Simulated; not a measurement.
# Br_O in SnO2 (P4_2/mnm), charge 0

Wanted: the geometry of Br_O at charge 0 in SnO2 (P4_2/mnm), and the states that it brings. We take a cell of 72 host atoms with 1 O taken out and 1 Br put in.

Main program and level: unnamed code; plane-wave PAW DFT, PBEsol; relaxation and single points of a defect supercell.

Report form: the programs' logs are mostly left out.

**1. The structure**

The cell holds 72 atoms: 24 Sn, 47 O and 1 Br. Cell: a = 9.537 Å, b = 9.538 Å, c = 9.634 Å, α = 90.0°, β = 90.0°, γ = 90.0°. It derives from SnO2 (space group P4_2/mnm). Nearest the centre at fractional (0.403, 0.597, 0.500): Br28 at 0.00 Å, Sn25 at 2.07 Å, Sn68 at 2.07 Å, Sn62 at 2.07 Å, O47 at 2.61 Å, O69 at 2.92 Å, O63 at 2.92 Å, O33 at 2.92 Å.

Structure file:

Known beforehand: the electronic dielectric constant, (4.60, 4.60, 4.91), and the static one, (13.48, 13.48, 10.41), from a response run on this crystal (DFPT, PBEsol) at that run's own cell.

The cell's shortest repeat is 9.5 Å.

The total moment is held at 1 μB.

**2. Relaxing the atoms, PBEsol**

Each atom starts 0.05 Å or so off its site in a random direction: a symmetric start keeps its symmetry, and would miss off-centre moves and Jahn–Teller distortions. Forces are taken at one point at (¼, ¼, ¼). The electron count is odd, so at least one spin is unpaired; this run locks the moment at 1 μB.

Contents of q0_M1.relax/input.yaml:

```yaml
crystal:
  lattice:
    - [4.76829321, 0.0, 0.0]
    - [0.0, 4.76893569, 0.0]
    - [0.0, 0.0, 3.21137958]
  atoms:
    - { symbol: Sn, position: [0.5, 0.5, 0.5] }
    - { symbol: Sn, position: [0.0, 0.0, 0.0] }
    - { symbol: O, position: [0.3062512, 0.30634092, 0.0] }
    - { symbol: O, position: [0.8062512, 0.19365908, 0.5] }
    - { symbol: O, position: [0.1937488, 0.80634092, 0.5] }
    - { symbol: O, position: [0.6937488, 0.69365908, 0.0] }
  supercell: [2, 2, 3]
  defects: [{ substitution: { at: 27, symbol: Br } }]
basis:
  ecutwfc: 420
  xc_grid: 2
hamiltonian:
  xc: pbesol
  pseudopotentials: { kind: paw, paw: { folder: soft_1 }, xc_functional: pbe }
kpoints:
  mp_grid: { grid: [1, 1, 1], shift: [0.25, 0.25, 0.25] }
magnetization:
  spin_polarized: true
  initial_magnetization: 1
  spin_locking: { lock_magnetization: hard }
scf:
  occupations: { method: fixed }
  max_iter: 60
output:
  forces: true
  charged_corrections: { epsilon: [4.6, 4.6, 4.91], static_epsilon: [13.48, 13.48, 10.41] }
relax:
  f_tol: 0.02
  max_steps: 80
  random_displacement: { amplitude: 0.05, seed: 1447 }
checkpoint:
  write: "../q0_M1.relax.run"
  compress: false
  write_wavefunctions: true
  write_every: 100000
```

Started as:

```
> dft run input.yaml --threads 4 --pin off --max-ram 7536MiB --backend cpu --events-out ev --progress --plain --runs-dir out
```

It took 2.9 min on 4 threads of Intel Xeon Platinum 8223CL at 3.00GHz (Skylake/Cascade Lake), shared host; peak memory 3.8 GiB; 11 min of CPU time.

Step by step:

```
step  energy less that of the first step (eV)  largest force component (eV/Å)
   1                                   0.0000                         12.3462
   2                                  -5.9784                          3.6108
   3                                  -8.0949                          1.0134
   4                                  -8.3984                          0.3007
   5                                  -8.4290                          0.1439
   6                                  -8.4373                          0.1304
   7                                  -8.4452                          0.0201
   8                                  -8.4453                          0.0086
```

The atoms that moved most (Å, from the sites as typed, ahead of the random displacement, the mean shift of all atoms taken out):

```
atom      dx      dy      dz  length
Br28   0.267   0.433   0.000   0.509
Sn25  -0.372   0.205  -0.001   0.425
Sn68   0.184  -0.219   0.146   0.321
Sn62   0.184  -0.218  -0.145   0.321
 O29  -0.213   0.137   0.000   0.254
 O30  -0.157   0.126   0.020   0.202
 O63   0.142  -0.138  -0.031   0.201
 O36  -0.155   0.125  -0.018   0.200
```

The largest force component ends at 0.0086 eV/Å, within the tolerance of 0.02 eV/Å. The energy fell by 8.45 eV, counted from the randomly displaced start.

Neighbours of Br28 at the end:

```
atom  distance (Å)
Sn25         2.435
Sn62         2.501
Sn68         2.501
 O36         2.784
 O30         2.785
 O69         2.787
 O63         2.790
 O47         2.839
```

**3. Levels and charges at this geometry**

Defect states can disperse in a cell of this size, so the energy is taken again at a 2×2×2 shifted mesh, on the relaxed structure. This run also reports how far each state near the gap is spread, and the spin density at the nuclei.

The sampling is now a 2×2×2 shifted mesh.

Contents of q0_M1.point/input.yaml:

```yaml
crystal:
  checkpoint: "../q0_M1.relax.run"
  host: checkpoint
basis:
  ecutwfc: 420
  xc_grid: 2
hamiltonian:
  xc: pbesol
  pseudopotentials: { kind: paw, paw: { folder: soft_1 }, xc_functional: pbe }
kpoints:
  mp_grid: { grid: [2, 2, 2], shift: [0.5, 0.5, 0.5] }
magnetization:
  spin_polarized: true
  initial_magnetization: 1
  spin_locking: { lock_magnetization: hard }
scf:
  occupations: { method: fermi_dirac, width: 0.01 }
  max_iter: 60
output:
  forces: true
  eigenvalues: true
  charged_corrections:
    epsilon: [4.6, 4.6, 4.91]
    static_epsilon: [13.48, 13.48, 10.41]
    defect_position: [0.403126, 0.59683, 0.5]
  eigenstates: { localisation: true }
  populations: true
  efg: {}
  band_densities: [{ bands: [v1, v1] }, { bands: [c1, c1] }]
  write_density: true
  write_potential: true
  volumetric_format: npy
checkpoint:
  read: "../q0_M1.relax.run"
  write: "../q0_M1.point.run"
  compress: false
  write_wavefunctions: false
  write_every: 100000
```

The job ended after 3.3 min (4 threads; peak memory 6.3 GiB).

Under PBEsol at a 2×2×2 shifted mesh the largest force component on this structure is 0.02 eV/Å.

States next to the filling edge at the first k-point, on the run's own zero (eigenstates.tsv). The participation number counts the atoms that a state is spread over, of 72; bands count from 0.

```
spin  band  energy (eV)  occupation  participation  largest share on  share
down   306        8.815        1.00           30.1               O35   0.07
down   307        8.855        1.00           32.8                O6   0.07
down   308        8.893        1.00           24.4               O63   0.11
down   309        8.947        1.00           18.7               O36   0.13
down   310        8.987        1.00           23.6               O69   0.12
down   311        9.203        1.00           40.8               O58   0.05
down   312       11.438        0.00           69.9              Sn61   0.02
down   313       12.871        0.00           55.3              Sn62   0.05
down   314       12.964        0.00           59.1              Sn26   0.03
down   315       13.084        0.00           64.2              Sn68   0.04
down   316       13.587        0.00           56.9              Sn61   0.04
  up   307        8.839        1.00           32.8                O6   0.07
  up   308        8.876        1.00           24.6               O63   0.11
  up   309        8.930        1.00           18.9               O36   0.13
  up   310        8.970        1.00           23.8               O69   0.12
  up   311        9.187        1.00           40.8               O58   0.05
  up   312       11.411        1.00           69.9              Sn61   0.02
  up   313       12.844        0.00           55.0              Sn62   0.05
  up   314       12.938        0.00           58.9              Sn25   0.03
  up   315       13.058        0.00           64.1              Sn68   0.04
  up   316       13.560        0.00           56.8              Sn61   0.04
  up   317       13.666        0.00           25.3              Sn62   0.10
```

Under PBEsol at the first k-point of a 2×2×2 shifted mesh, the highest filled state is spin up, spread over 70 of 72 atoms, and the lowest empty one, 0.03 eV above it, is spin down, spread over 70 of 72 atoms.

Löwdin populations of the atoms near the centre, and their excess over far atoms of the same element, which can also hold differences between inequivalent host sites (the log counts sites from 0):

```
atom  distance from the centre (Å)  electrons  excess
Br28                          0.50      6.852       -
Sn68                          2.37     12.411   0.118
Sn62                          2.37     12.411   0.118
Sn25                          2.48     12.402   0.110
 O47                          2.67      6.790  -0.008
 O12                          2.93      6.798   0.000
 O18                          2.93      6.798   0.000
 O33                          2.96      6.796  -0.002
```

The atoms' spheres hold 0.61 of the 1 μB, none over 0.02 μB.

Isotropic hyperfine couplings from the contact spin densities (Fermi contact term with core polarisation, no dipolar part), the largest:

```
atom  isotope  distance from the centre (Å)  contact spin density (e/Å³)  A (MHz)
Sn61    119Sn                          3.64                         6.02  -1494.4
Sn68    119Sn                          2.37                         5.78  -1435.3
Sn62    119Sn                          2.37                         5.76  -1431.7
Sn25    119Sn                          2.48                         5.63  -1398.3
 Sn7    119Sn                          3.62                         5.40  -1340.2
Sn31    119Sn                          3.80                         5.28  -1312.1
Sn19    119Sn                          3.80                         5.28  -1311.8
Sn44    119Sn                          4.26                         4.94  -1226.7
Sn50    119Sn                          4.26                         4.93  -1225.7
 Sn8    119Sn                          5.79                         4.68  -1162.8
```

Spin density in the ab plane at fractional z = 0.500, through the centre, with atoms of Sn and O and Br within 0.45 Å of it.

Ten even steps from '0' (-0.33 × 1e-2 e/Å³) to '9' (2.17 × 1e-2 e/Å³), each cell a mean:
```
123211111111111221111111111
268511111111112684111111111
146311221111112784111111111
111112222111111231122221111
111110023211111111221222111
112210023221111112210022111
112221233222111112310122111
111222322111111112222221111
111112111231111111222212442
111111111355321111111114983
111111111233211111111112441
111111111111111111111111111
112211111111111121111111111
138621111111112684111111111
137621121111112684111111111
112212222211111232112221111
111122112211111111211122111
111121001221111112210122111
111222002211111112210121111
111122222111111111222211111
111112221134211111122113431
111111111279511111111114862
111111111145211111111112431
111111111111111111111111111
```
Columns run along a (9.5 Å), rows up along b (9.5 Å). Atoms in or near the plane, at fractional coordinates: Sn at (0.25, 0.25), O at (0.40, 0.10), O at (0.10, 0.40), Sn at (0.21, 0.77), Br at (0.43, 0.64), O at (0.07, 0.92), Sn at (0.75, 0.25), O at (0.90, 0.10), O at (0.60, 0.39), Sn at (0.75, 0.75), O at (0.91, 0.60), O at (0.60, 0.90).

Valence density in the ab plane at fractional z = 0.500, through the centre, with atoms of Sn and O and Br within 0.45 Å of it. It is the smooth field of the valence electrons, not physical close to the nuclei.

Values in units of 1e0 e/Å³, 13 rows by 16 columns, each cell a mean:
```
2.0 4.6 1.1 0.1 0.0 0.1 0.1 0.2 0.7 3.2 1.7 0.2 0.0 0.1 0.1 0.2
1.7 3.9 1.3 0.9 0.4 0.1 0.1 0.1 1.0 4.8 2.5 0.4 0.3 0.1 0.1 0.2
0.2 0.4 2.8 8.4 3.2 0.3 0.1 0.1 0.2 0.5 0.6 3.4 5.3 1.0 0.1 0.1
0.1 0.1 1.7 5.5 2.1 0.6 0.9 0.9 0.4 0.1 0.4 4.8 7.6 1.5 0.3 0.2
0.2 0.1 0.2 0.3 0.3 0.8 0.8 0.6 0.8 0.2 0.1 0.4 0.7 1.0 3.7 2.0
0.3 0.1 0.1 0.0 0.1 0.4 0.9 0.9 0.5 0.1 0.1 0.1 0.1 0.9 4.4 2.2
0.3 0.9 0.5 0.1 0.0 0.1 0.2 0.2 0.3 0.6 0.4 0.1 0.0 0.1 0.3 0.3
1.1 5.7 2.9 0.3 0.1 0.1 0.1 0.1 1.1 5.5 2.7 0.3 0.1 0.1 0.1 0.1
0.5 2.0 1.2 1.2 1.5 0.3 0.1 0.1 0.6 2.6 1.5 1.1 1.3 0.3 0.1 0.1
0.1 0.1 0.6 6.3 8.6 1.4 0.1 0.1 0.1 0.2 0.6 6.3 8.5 1.4 0.1 0.1
0.1 0.1 0.3 2.1 3.0 0.9 1.2 0.6 0.1 0.1 0.3 2.4 3.3 1.0 1.4 0.6
0.2 0.1 0.1 0.1 0.2 1.4 6.0 2.6 0.2 0.1 0.1 0.1 0.2 1.7 6.2 2.3
0.3 0.3 0.1 0.0 0.1 0.5 1.7 0.8 0.2 0.2 0.1 0.0 0.1 0.5 1.5 0.7
```
Columns run along a (9.5 Å), rows up along b (9.5 Å). Atoms in or near the plane, at fractional coordinates: Sn at (0.25, 0.25), O at (0.40, 0.10), O at (0.10, 0.40), Sn at (0.21, 0.77), Br at (0.43, 0.64), O at (0.07, 0.92), Sn at (0.75, 0.25), O at (0.90, 0.10), O at (0.60, 0.39), Sn at (0.75, 0.75), O at (0.91, 0.60), O at (0.60, 0.90).

Electrostatic potential energy in the ab plane at fractional z = 0.500, through the centre, with atoms of Sn and O and Br within 0.45 Å of it. With pseudopotentials it is smooth inside the atoms' cores, unlike the true potential.

Ten even steps from '0' (-32 eV) to '9' (16 eV), each cell a mean:
```
732599999999988657999999999
500179999999996102899999999
610276678999996101788889999
976632237899999535754478999
998438834899999997435437899
997359953788899986279835899
998525525752368987269726899
999854457500016898532247779
999988888400005899876773116
999999998610027899999982004
999999999875578999999996227
899999999998888999999999888
875699999999998768999999999
830159999999996102899999999
830048888999995101788899999
974476446899998424754578999
999853552589999987335337999
999835995389999986289826899
999844884489999986279726899
999873223777999998423257689
999987667511499999866772027
999999999400289999999971005
999999999732589999999995248
888999999998888999999999988
```
Columns run along a (9.5 Å; values clipped at the 3rd and 97th percentile), rows up along b (9.5 Å). Atoms in or near the plane, at fractional coordinates: Sn at (0.25, 0.25), O at (0.40, 0.10), O at (0.10, 0.40), Sn at (0.21, 0.77), Br at (0.43, 0.64), O at (0.07, 0.92), Sn at (0.75, 0.25), O at (0.90, 0.10), O at (0.60, 0.39), Sn at (0.75, 0.75), O at (0.91, 0.60), O at (0.60, 0.90).

**4. A twin run**

The same structure is run with another model, to see what that does to the forces and levels; the change is named below.

Contents of q0_M1.try0/input.yaml:

```yaml
crystal:
  lattice:
    - [9.53658641, 0.0, 0.0]
    - [0.0, 9.53787139, 0.0]
    - [0.0, 0.0, 9.63413874]
  atoms:
    - { symbol: Sn, position: [0.2499477, 0.24848689, 0.16572915] }
    - { symbol: Sn, position: [0.00437222, -0.005846, -0.0001731] }
[... 9 atom lines left out ...]
    - { symbol: O, position: [0.34916951, 0.34630658, 0.33304327] }
[... 5 atom lines left out ...]
    - { symbol: O, position: [0.34924634, 0.34608004, 0.66699633] }
[... 6 atom lines left out ...]
    - { symbol: Sn, position: [0.21063018, 0.77104771, 0.4997609] }
[... 1 atom line left out ...]
    - { symbol: O, position: [0.14812527, 0.65409494, 0.33300213] }
    - { symbol: Br, position: [0.43082345, 0.64181095, 0.49986302] }
[... 4 atom lines left out ...]
    - { symbol: O, position: [0.14808721, 0.65415785, 0.66634321] }
[... 2 atom lines left out ...]
    - { symbol: O, position: [0.33031969, 0.85948359, 0.66463999] }
[... 10 atom lines left out ...]
    - { symbol: O, position: [0.59593541, 0.39408597, 0.49982128] }
[... 14 atom lines left out ...]
    - { symbol: Sn, position: [0.51901071, 0.47667014, 0.318065] }
    - { symbol: O, position: [0.66772979, 0.63825042, 0.32994004] }
[... 4 atom lines left out ...]
    - { symbol: Sn, position: [0.51895079, 0.47656888, 0.68164076] }
    - { symbol: O, position: [0.66758433, 0.6383746, 0.66941584] }
[... 2 atom lines left out ...]
    - { symbol: O, position: [0.84331962, 0.85068212, 0.66768299] }
  host:
    repeats: [2, 2, 3]
    atoms:
      - { symbol: Sn, position: [0.5, 0.5, 0.5] }
      - { symbol: Sn, position: [0.0, 0.0, 0.0] }
      - { symbol: O, position: [0.3062512, 0.30634092, 0.0] }
      - { symbol: O, position: [0.8062512, 0.19365908, 0.5] }
      - { symbol: O, position: [0.1937488, 0.80634092, 0.5] }
      - { symbol: O, position: [0.6937488, 0.69365908, 0.0] }
basis:
  ecutwfc: "250 eV"
  xc_grid: 2
hamiltonian:
  xc: lda
  pseudopotentials: { kind: paw, paw: { folder: soft_1 }, xc_functional: pbe }
kpoints:
  mp_grid: { grid: [1, 1, 1], shift: [0.25, 0.25, 0.25] }
magnetization:
  spin_polarized: true
  initial_magnetization: 1
  spin_locking: { lock_magnetization: hard }
scf:
  occupations: { method: fixed }
  max_iter: 60
output:
  forces: true
  eigenvalues: true
  charged_corrections:
    epsilon: [4.6, 4.6, 4.91]
    static_epsilon: [13.48, 13.48, 10.41]
    defect_position: [0.403126, 0.59683, 0.5]
```

Wall time 20 s (4 threads); peak memory 1.8 GiB; 76 s of CPU time.

The run converged with other settings, drawn as a test and not checked for convergence; the results below rest on the first set.

What was changed: hamiltonian.xc = "lda" (was "pbesol") and basis.ecutwfc = "250 eV" (was 420).

From the caveats of place-levels on the PBEsol run of this state at a 2×2×2 shifted mesh, each cut to its opening words:

- charge 0 (1 μB): a band-filling correction moves a carrier to the host's band edge, which changes its energy by -0.976 eV
- charge 0 (1 μB): its displacements don't fall off away from the defect: farther atoms stand 0.072 Å off the host's places

**5. What came out**

```json
{"charge": "0", "total moment": "1.00 μB, locked in the input", "energy gained in the first finished relaxation of this state as set up": "8.45 eV, from the randomly displaced start", "largest displacement from the ideal sites": "0.51 Å", "neighbours of Br28": "Sn 2.43, Sn 2.50, Sn 2.50, O 2.78, O 2.78, O 2.79, O 2.79, O 2.84 Å", "move of Br28 off its site": "0.51 Å", "highest filled state at the first k-point": "spin up, spread over 70 of 72 atoms", "lowest empty state at the first k-point": "0.03 eV above it, spin down, spread over 70 of 72 atoms"}
```

**Reading.** At charge 0 the cell relaxes by 8.45 eV from its start (a figure that depends in part on that start) in its first finished relaxation; after the last one (PBEsol) atoms stand up to 0.51 Å from the ideal sites; at the first k-point the highest filled state is spread over 70 of 72 atoms and the lowest empty one lies 0.03 eV above it. place-levels (PBEsol) holds charge 0 at 1 μB, and puts (+1/0) at 0.93 eV (with band filling) above the valence top, with a gap of 0.92 eV. The energy fell by 8.445 eV from the randomly displaced start; against the sites as typed, Br28 ends farthest off, by 0.51 Å, once the mean shift is taken out. Under PBEsol at a 2×2×2 shifted mesh, the place-levels run that reads this state adds a band-filling term of -0.98 eV, which it does where it finds carriers beyond a band edge of the host. Under PBEsol the spin or a carrier reads as spread out; as far as it is, those hyperfine couplings shrink as the cell grows and aren't those of a centre alone. Limits: PBEsol makes the gap too small and tends to spread out bound carriers; spin–orbit coupling, which can matter with heavy atoms, is left out.

[Logs are printed without paths, hosts, clocks, repeated set-up lines and the standing remarks that a program may print on its own settings, such as how far it seeks lower states.]

[Hosts, paths, dates, database ids (printed as entryN), source tags and the programs' standing remarks are cut or masked in the printed files.]

[A defect's name tells the site on which it was built; relaxed atoms can leave that site.]

[For some hosts the program warned that the k-mesh of the response run may be too coarse for force constants and the static dielectric constant; such warnings are not shown here.]
